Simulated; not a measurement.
## YCu (Pm-3m): heat capacity C_V against temperature, fitted and tested on a withheld row

System: YCu (Pm-3m), 1 Y and 1 Cu in the cell. Cell as run: a = 3.425, b = 3.425, c = 3.425 Å, angles 90.0, 90.0, 90.0°, 2 atoms. From the study “YCu (Pm-3m): from the cell to its phonons”.

Method: DFT PBEsol, scalar-relativistic, plane waves, PAW; PAW set soft_1. Settings shared by all rows: cutoff 420 eV, 12×12×12 k-mesh, 4×4×4 q-mesh, Methfessel-Paxton occupations, smearing width 0.2 eV, PAW set soft 1. These are harmonic frequencies at zero temperature: anharmonic shifts, linewidths and thermal expansion are left out.

Harmonic thermodynamic functions per atom, from the density of states. Interpolated from a 4×4×4 q mesh.

Results; the value marked ? is withheld:

```
temperature (K)  heat capacity C_V (J/mol-atom/K)
              0                              0.00
             50                             11.98
            100                             20.06
            200                             23.55
            300                             24.31
            400                             24.58
            500                             24.71
            600                             24.78
            700                             24.82
            800                             24.85
            900                             24.87
           1000                                 ?
```

Q: What heat capacity C_V should the row at temperature = 1000 K hold? Fit a suitable law to the other rows.

**Law.** At high temperature the harmonic heat capacity approaches 3R as C_V = 3R (1 − Θ²/20T² + b/T⁴), a parabola in 1/T², with Θ the second-moment Debye temperature. Only rows above 0.85 × 3R are used. In symbols, C_V = c0 + c1 w + c2 w², w = 10⁴/T², with heat capacity C_V in J/mol-atom/K.

**Fit.** Least squares on 8 rows gives c0 = 24.9395, c1 = -5.775 and c2 = 0.87119.

```
temperature (K)         w  computed     fit  computed − fit
            200      0.25     23.55  23.550           0.000
            300   0.11111     24.31  24.309           0.001
            400    0.0625     24.58  24.582          -0.002
            500      0.04     24.71  24.710           0.000
            600  0.027778     24.78  24.780           0.000
            700  0.020408     24.82  24.822          -0.002
            800  0.015625     24.85  24.849           0.001
            900  0.012346     24.87  24.868           0.002
```

The intercept, 24.94, stands against 3R = 24.94 J/(mol K). From the linear term, Θ = √(−20 × 10⁴ c1 / c0) = 215 K.

**Prediction.** At temperature = 1000 K, w = 0.01, so the law predicts 24.882 J/mol-atom/K. The computed value is 24.88 J/mol-atom/K, within one unit of its last digit of the prediction. The row lies beyond the fitted rows, so this is an extrapolation. The miss is of the size of the rounding of the printed values.

Cost of the run (DFPT phonons, PBEsol, YCu, 2 atoms, k-mesh 12×12×12, cutoff 420 eV, q-mesh 4×4×4): 5.6 min of wall time on 4 threads of Arm Neoverse V1, shared host.

[Logs are printed without paths, hosts, clocks, repeated set-up lines and the standing remarks that a program may print on its own settings, such as how far it seeks lower states.]

[Hosts, paths, dates, database ids (printed as entryN), source tags and the programs' standing remarks are cut or masked in the printed files.]
